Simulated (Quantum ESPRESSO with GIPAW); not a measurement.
**17O and 137Ba NMR of BaTiO3, calculated**

Aim: the magnetic shielding of every site in BaTiO3.

**The experiment.** The 17O shift is 546 ppm against liquid water, in “First-principles calculations of 17O NMR chemical shielding in Pb(Zr1/2Ti1/2)O3 and Pb(Mg1/3Nb2/3)O3: linear dependence on transi” (2011; arXiv:1107.4611), quoting earlier work. The 137Ba shift is 391 ppm against aqueous Ba2+, in “NMR spectroscopy of electroceramics – Applications to lead-free perovskite oxides” (Groszewicz, Open Ceramics 5, 100083, 2021), quoting earlier work.

Method: DFT, PBEsol, plane-wave PAW (pslibrary 1.0.0 recipes), scalar-relativistic, GIPAW; a patched development version of the program, in Quantum ESPRESSO with GIPAW 8.0dev (patched build).

## Step 1: Starting point

It takes space group Pm-3m (No. 221, cubic). The conventional cell has a = 4.006 Å, b = 4.006 Å, c = 4.006 Å, α = 90.00°, β = 90.00°, γ = 90.00°. Nearest to Ba lie 12 O at 2.83 Å. Ti has 6 O at 2.00 Å nearest. Nearest to O lie 2 Ti at 2.00 Å and 4 Ba at 2.83 Å. Farther neighbours and most contacts between anions are not listed.

The cell is an entry of the Crystallography Open Database.

## Step 2: The SCF step

First the ground state. The response equations take the occupied wavefunctions as exact, so conv_thr is set much tighter than for an energy. No empty states are asked for: the response is solved without them. The mesh has a spacing of 0.23 Å⁻¹ at most. The PAW files were made with ld1.x from the pslibrary 1.0.0 recipes, with GIPAW reconstruction switched on.

Input file scf.in:

```
&control
  calculation = 'scf'
  prefix = 'x'
  outdir = './tmp/'
  pseudo_dir = './'
/
&system
  ibrav = 0
  nat = 5
  ntyp = 3
  ecutwfc = 60
  ecutrho = 580
  nbnd = 20
/
&electrons
  conv_thr = 1.0d-10
  mixing_beta = 0.7
  electron_maxstep = 100
/
ATOMIC_SPECIES
  Ba 137.327 Ba.pbesol-spn-kjpaw_psl.1.0.0-gipaw.UPF
  Ti 47.867 Ti.pbesol-spn-kjpaw_psl.1.0.0-gipaw.UPF
  O 15.999 O.pbesol-n-kjpaw_psl.1.0.0-gipaw.UPF
CELL_PARAMETERS angstrom
  4.00600000 0.00000000 0.00000000
  0.00000000 4.00600000 0.00000000
  0.00000000 0.00000000 4.00600000
ATOMIC_POSITIONS crystal
  Ba 0.50000000 0.50000000 0.50000000
  Ti 0.00000000 0.00000000 0.00000000
  O 0.00000000 0.00000000 0.50000000
  O 0.00000000 0.50000000 0.00000000
  O 0.50000000 0.00000000 0.00000000
K_POINTS automatic
  7 7 7 0 0 0
```

Command:

```console
> mpirun -np 4 pw.x -nk 4 -in scf.in > scf.out
```

Output:

```text
[...]
as large as its charge; the limit is 4.5
     Functions over the limit replaced by smooth ones with the moment of the charge, as mend_augmentation asks: 4
     This moves results (see INPUT_PW). Waves and levels in the save fit builds from 8.0dev_s219 on
     using ibrav=0 with symmetry is DISCOURAGED, use correct ibrav instead

     bravais-lattice index     =            0
     lattice parameter (alat)  =       7.5702  a.u.
     unit-cell volume          =     433.8398 (a.u.)^3
     number of atoms/cell      =            5
     number of atomic types    =            3
     number of electrons       =        40.00
     number of Kohn-Sham states=           20
     kinetic-energy cutoff     =      60.0000  Ry
     charge density cutoff     =     580.0000  Ry
     scf convergence threshold =      1.0E-10
     mixing beta               =       0.7000
     number of iterations used =            8  plain     mixing
     Exchange-correlation= SLA-PW-PSX-PSC
                           (   1   4  10   8   0   0   0)
[...]
Ba               10.00   137.32700     Ba( 1.00)
     Ti               12.00    47.86700     Ti( 1.00)
     O                 6.00    15.99900     O ( 1.00)

     48 Sym. Ops., with inversion, found
[...]
number of k points=    20
[...]
Dense  grid:   101943 G-vectors     FFT dimensions: (  60,  60,  60)

     Smooth grid:    27201 G-vectors     FFT dimensions: (  40,  40,  40)

     Check: negative core charge=   -0.000002

     Initial potential from superposition of free atoms

     starting charge      39.9830, renormalised to      40.0000
     Starting wfcs are   27 randomized atomic wfcs

     Self-consistent Calculation

     iteration #  1     ecut=    60.00 Ry     beta= 0.70
     Davidson diagonalization with overlap
     ethr =  1.00E-02,  avg # of iterations =  1.0

     total energy              =    -734.17404042 Ry
     estimated scf accuracy    <       2.30462766 Ry

     iteration #  2     ecut=    60.00 Ry     beta= 0.70
     Davidson diagonalization with overlap
     ethr =  5.76E-03,  avg # of iterations = 14.0

     total energy              =    -732.43777581 Ry
     estimated scf accuracy    <      22.76439633 Ry

     iteration #  3     ecut=    60.00 Ry     beta= 0.70
     Davidson diagonalization with overlap
     ethr =  5.76E-03,  avg # of iterations =  9.8

     total energy              =    -735.40277701 Ry
     estimated scf accuracy    <       0.58910786 Ry

[...]
c_bands:  2 eigenvalues not converged
     c_bands:  3 eigenvalues not converged
     c_bands:  4 eigenvalues not converged
     c_bands: 12 eigenvalues not converged on the other pools
[...]
c_bands: 1 eigenvalues not converged on the other pools
[...]
c_bands: 4 eigenvalues not converged on the other pools
[...]
c_bands:  2 eigenvalues not converged
     c_bands:  2 eigenvalues not converged
     c_bands: 7 eigenvalues not converged on the other pools
[...]
total energy              =    -735.71891732 Ry
[...]
iteration # 41     ecut=    60.00 Ry     beta= 0.70
     Davidson diagonalization with overlap
     ethr =  1.77E-12,  avg # of iterations =  4.0

     total energy              =    -735.71891732 Ry
     estimated scf accuracy    <          2.8E-10 Ry

     iteration # 42     ecut=    60.00 Ry     beta= 0.70
     Davidson diagonalization with overlap
     ethr =  6.95E-13,  avg # of iterations =  6.3

     End of self-consistent calculation
     [one-electron energies left out]

!    total energy              =    -735.71891733 Ry
     total all-electron energy =    -18421.412102 Ry
     estimated scf accuracy    <          3.2E-12 Ry

     The total energy is the sum of the following terms:
     one-electron contribution =     -67.73248384 Ry
     hartree contribution      =      59.65791854 Ry
     xc contribution           =     -60.78306999 Ry
     ewald contribution        =    -207.14903517 Ry
     one-center paw contrib.   =    -459.71224686 Ry

     convergence has been achieved in  42 iterations
[...]
JOB DONE.
```

The job ended after 78 s (4 MPI ranks of Arm Neoverse V1, shared host; peak memory 0.8 GiB).

It converged in 42 cycles to an estimated accuracy of 3e-12 Ry, on 20 irreducible k-points.

## Step 3: Magnetic response

A uniform field breaks periodicity, so gipaw.x applies it as a wave of small q and takes the limit. It solves for the first-order states, builds the induced current and gets the field at each nucleus by Biot–Savart; the PAW spheres add what the smooth waves miss near the nuclei. pawproj makes the reconstruction use the PAW data sets' own projectors.

Input file nmr.in:

```
&inputgipaw
  job = 'nmr'
  prefix = 'x'
  tmp_dir = './tmp/'
  restart_mode = 'from_scratch'
  verbosity = 'low'
  q_gipaw = 0.01
  spline_ps = .true.
  conv_threshold = 1.0d-11
  use_nmr_macroscopic_shape = .false.
  pawproj(1) = .true.
  pawproj(2) = .true.
  pawproj(3) = .true.
/
```

Command:

```console
> mpirun -np 4 gipaw.x -in nmr.in > nmr.out
```

Output:

```text
[banner, memory and clock lines left out]
[a note of our patched build left out]

     Parallelizing q-star over 1 images

     IMPORTANT: XC functional enforced from input :
     Exchange-correlation= PBESOL
                           (   1   4  10   8   0   0   0)
     Any further DFT definition will be discarded
     Please, verify this is what you really want

     In Ba.pbesol-spn-kjpaw_psl.1.0.0-gipaw.UPF the largest augmentation function (projectors 4 and 5, L = 2) is 20.3 times
     as large as its charge; the limit is 4.5
     Functions over the limit replaced by smooth ones with the moment of the charge, as in the saved run: 4

     Check: negative core charge=   -0.000002
[...]
projs nearly linearly dependent: l=0  n1,n2= 1, 2  s=  0.99040722
[...]
alpha_pv=    112.5337 eV

     spline_ps is .false., expect some extrapolation errors

     q-space interpolation up to    72.00 Rydberg

     GIPAW job: nmr
     NMR macroscopic correction: no
[...]
Computing the magnetic susceptibility     isolve=0    ethr=  0.1000E-10
     Starting from scratch
     k-point #    1 of    20      pool #  1    cpu time:       1.8
[...]
End of magnetic susceptibility calculation

     f-sum rule (1st term):
           -40.6353          0.0000          0.0000
             0.0000        -40.6353          0.0000
             0.0000          0.0000        -40.6353

     f-sum rule (2nd term):
            -1.0420          0.0000          0.0000
             0.0000         -1.0420          0.0000
             0.0000          0.0000         -1.0420

     f-sum rule (should be   -41.6683):
           -41.6772          0.0000          0.0000
             0.0000        -41.6772          0.0000
             0.0000          0.0000        -41.6772

[... susceptibilities left out ...]
     Contributions to the NMR chemical shifts: -------------------------------

     Macroscopic shape contribution in ppm:                    0.00
             0.0000          0.0000          0.0000
             0.0000          0.0000          0.0000
             0.0000          0.0000          0.0000

     Core contribution in ppm:

     Atom  1  Ba  pos: (  0.500000  0.500000  0.500000)  core sigma:        6128.20
     Atom  2  Ti  pos: (  0.000000  0.000000  0.000000)  core sigma:        1408.31
     Atom  3  O   pos: (  0.000000  0.000000  0.500000)  core sigma:         270.50
     Atom  4  O   pos: (  0.000000  0.500000  0.000000)  core sigma:         270.50
     Atom  5  O   pos: (  0.500000  0.000000  0.000000)  core sigma:         270.50

     Bare contribution in ppm:

     Atom  1  Ba  pos: (  0.500000  0.500000  0.500000)  bare sigma:          97.01
[...]
Atom  2  Ti  pos: (  0.000000  0.000000  0.000000)  bare sigma:        -281.64
[...]
Atom  3  O   pos: (  0.000000  0.000000  0.500000)  bare sigma:        -112.27
[...]
Atom  4  O   pos: (  0.000000  0.500000  0.000000)  bare sigma:        -112.27
[...]
Atom  5  O   pos: (  0.500000  0.000000  0.000000)  bare sigma:        -112.27
[...]
Diamagnetic contribution in ppm:

     Atom  1  Ba  pos: (  0.500000  0.500000  0.500000)  dia sigma:         -38.47
[...]
Atom  2  Ti  pos: (  0.000000  0.000000  0.000000)  dia sigma:          13.99
[...]
Atom  3  O   pos: (  0.000000  0.000000  0.500000)  dia sigma:          17.33
[...]
Atom  4  O   pos: (  0.000000  0.500000  0.000000)  dia sigma:          17.33
[...]
Atom  5  O   pos: (  0.500000  0.000000  0.000000)  dia sigma:          17.33
[...]
Paramagnetic contribution in ppm:

     Atom  1  Ba  pos: (  0.500000  0.500000  0.500000)  para sigma:       -3829.88
[...]
Atom  2  Ti  pos: (  0.000000  0.000000  0.000000)  para sigma:        -737.40
[...]
Atom  3  O   pos: (  0.000000  0.000000  0.500000)  para sigma:        -289.03
[...]
Atom  4  O   pos: (  0.000000  0.500000  0.000000)  para sigma:        -289.03
[...]
Atom  5  O   pos: (  0.500000  0.000000  0.000000)  para sigma:        -289.03
[...]
Paramagnetic US occ-occ contribution in ppm:

     Atom  1  Ba  pos: (  0.500000  0.500000  0.500000)  para_oo sigma:          -5.37
[...]
Atom  2  Ti  pos: (  0.000000  0.000000  0.000000)  para_oo sigma:          -6.53
[...]
Atom  3  O   pos: (  0.000000  0.000000  0.500000)  para_oo sigma:           2.70
[...]
Atom  4  O   pos: (  0.000000  0.500000  0.000000)  para_oo sigma:           2.70
[...]
Atom  5  O   pos: (  0.500000  0.000000  0.000000)  para_oo sigma:           2.70
[...]
Paramagnetic US L_R Q_R contribution in ppm:

     Atom  1  Ba  pos: (  0.500000  0.500000  0.500000)  para_lq sigma:        2420.43
[...]
Atom  2  Ti  pos: (  0.000000  0.000000  0.000000)  para_lq sigma:        -799.90
[...]
Atom  3  O   pos: (  0.000000  0.000000  0.500000)  para_lq sigma:        -251.52
[...]
Atom  4  O   pos: (  0.000000  0.500000  0.000000)  para_lq sigma:        -251.52
[...]
Atom  5  O   pos: (  0.500000  0.000000  0.000000)  para_lq sigma:        -251.52
[...]
Total NMR chemical shifts in ppm: ---------------------------------------
     (adopting the Simpson convention for anisotropy and asymmetry)-----------

     Atom  1  Ba  pos: (  0.500000  0.500000  0.500000)  Total sigma:        4771.93
          4771.9321         -0.0000          0.0000
            -0.0000       4771.9321          0.0000
             0.0000          0.0000       4771.9321

     Ba      1    anisotropy:      0.00    eta:    0.0000
[...]
Atom  2  Ti  pos: (  0.000000  0.000000  0.000000)  Total sigma:        -403.16
          -403.1637         -0.0000          0.0000
             0.0000       -403.1637         -0.0000
             0.0000          0.0000       -403.1637

     Ti      2    anisotropy:     -0.00    eta:    0.0000
[...]
Atom  3  O   pos: (  0.000000  0.000000  0.500000)  Total sigma:        -362.29
          -521.4052          0.0000         -0.0000
            -0.0000       -521.4052          0.0000
            -0.0000          0.0000        -44.0651

     O       3    anisotropy:    477.34    eta:    0.0000
[...]
Atom  4  O   pos: (  0.000000  0.500000  0.000000)  Total sigma:        -362.29
[... its tensor is left out ...]
     Atom  5  O   pos: (  0.500000  0.000000  0.000000)  Total sigma:        -362.29
[... its tensor is left out ...]
```

Elapsed: 4.9 min, on 4 MPI ranks; peak memory 0.56 GiB; 20 min of CPU time.

The f-sum rule is met to 0.0089 of 41.7 (0.02 %). Converged shieldings require that this miss be small, but a small miss does not prove them. This build smooths some augmentation functions of the files as it reads them, which, it says, moves results; by how much was not measured here.

From the symmetric part of each tensor, with principal values σ11 ≤ σ22 ≤ σ33: σ_iso is their mean, the span is σ33 − σ11 and the skew 3(σ_iso − σ22)/span. (gipaw.x prints an anisotropy in another convention.)

```csv
site,atom no.,atoms in cell,σ_iso (ppm),span (ppm),skew
Ba,1,1,4772,0,-
Ti,2,1,-403,0,-
O,3,3,-362.3,477.3,1.00
```

The macroscopic shape term is switched off. For a spherical sample the valence susceptibility of this run would add about 4 ppm to every site, a rough estimate, since the susceptibility converges slowly and lacks part of the PAW terms. Differences within the crystal don't depend on it, but shieldings of different compounds can't be compared to better than a few ppm without it.

Ba and Ti sit on cubic site symmetry, where the tensor must be isotropic. An axis of order three or more runs through O, so two principal values coincide and the skew is ±1. In this run the largest span is that of O (site symmetry 4/mmm), with principal values -521.4, -521.4 and -44.1 ppm.

How the isotropic values are made up (ppm). The core part is that of the free atom's core; bare is the current of the smooth valence states; the last two are what the PAW spheres add to the diamagnetic and the paramagnetic current:

```csv
site,core,bare,"reconstruction, dia","reconstruction, para"
Ba,6128.2,97.0,-38.5,-1414.8
Ti,1408.3,-281.6,14.0,-1543.8
O,270.5,-112.3,17.3,-537.9
```

17O also has a quadrupolar coupling here. It is not given: on PAW files the efg job of this gipaw.x leaves out the augmentation charge of neighbouring atoms and can miss by tens of per cent.

## Step 4: From shieldings to shifts

Covalently bonded atoms count as neighbours within 1.18 times the sum of their radii. Otherwise a cation's neighbours lie within 1.2 times its shortest bond (1.3 for large cations, each anion's radius taken off where they differ), and an anion's are the cations that count it.

```csv
site,atom no.,atoms in cell,surroundings,bonds (Å),σ_iso (ppm)
Ba,1,1,BaO12,2.833,4772
Ti,2,1,TiO6,2.003,-403
O,3,3,bound to Ti2Ba4,2.00 to 2.83,-362.3
```

## Step 5: Comparison with the measured values

Without a fitted line the measured shift still tests the calculation: for an exact theory σ + δ is one number for all compounds of a nucleus, up to the shape term, which is left out of σ and differs by some ppm between compounds.

```csv
"nucleus, site",σ_iso (ppm),measured δ (ppm),σ + δ (ppm),"σ + δ of other compounds, same level"
"17O, O",-362.3,546,183.7,"TiO2 204.1, CaO 128.7, BaO 133.9, SrO 152.9"
"137Ba, Ba",4772,391,5163,BaO 5115
```

## Step 6: Summary of results

| Item | Value |
| --- | --- |
| 17O shielding without shape term | -362.3 ppm |
| 137Ba shielding without shape term | 4772 ppm |
| 47Ti shielding without shape term | -403 ppm |

In words: 17O has one site (bound to Ti2Ba4), with isotropic shielding -362.3 ppm (shape term left out). A shift needs a reference, δ = σ_ref − σ, fixed on measured compounds; for 17O of this kind at this level too few were at hand, or they scattered too widely about a line, so none is given. For 17O, σ + δ is 183.7 ppm here and 154.9 ppm on average over 4 other sites: with that reference and slope one the shift would be off by -28.8 ppm, but those sites themselves spread over 75 ppm, so no one reference serves this kind. For 137Ba, σ + δ is 5163 ppm here and 5115 ppm in BaO: with that reference and slope one the shift would be off by -48 ppm. No sound run at another cutoff or mesh is at hand, so convergence rests on the f-sum rule and on experience with these files. Spin-orbit coupling is missing, which matters for Ba. The scalar-relativistic files are used with non-relativistic response operators, which weighs most on the heavy atoms' own shieldings. This build of gipaw.x prints that it is not audited and that its numbers are no references by themselves. It also reports spline_ps as false although the input sets it; why was not traced. pw.x warned of eigenvalues not converged in some cycles of 7 ground-state runs, which then met the threshold.

[Banner, clock, file and message-heading lines were taken out of the pw.x and gipaw.x logs.]

[Logs are printed without paths, hosts, clocks, repeated set-up lines and the standing remarks that a program may print on its own settings, such as how far it seeks lower states.]

[Hosts, paths, dates, database ids (printed as entryN), source tags and the programs' standing remarks are cut or masked in the printed files.]

[Where no reference line passes its bar on scatter, no shift is given, so a measured shift of this compound may stand uncompared.]
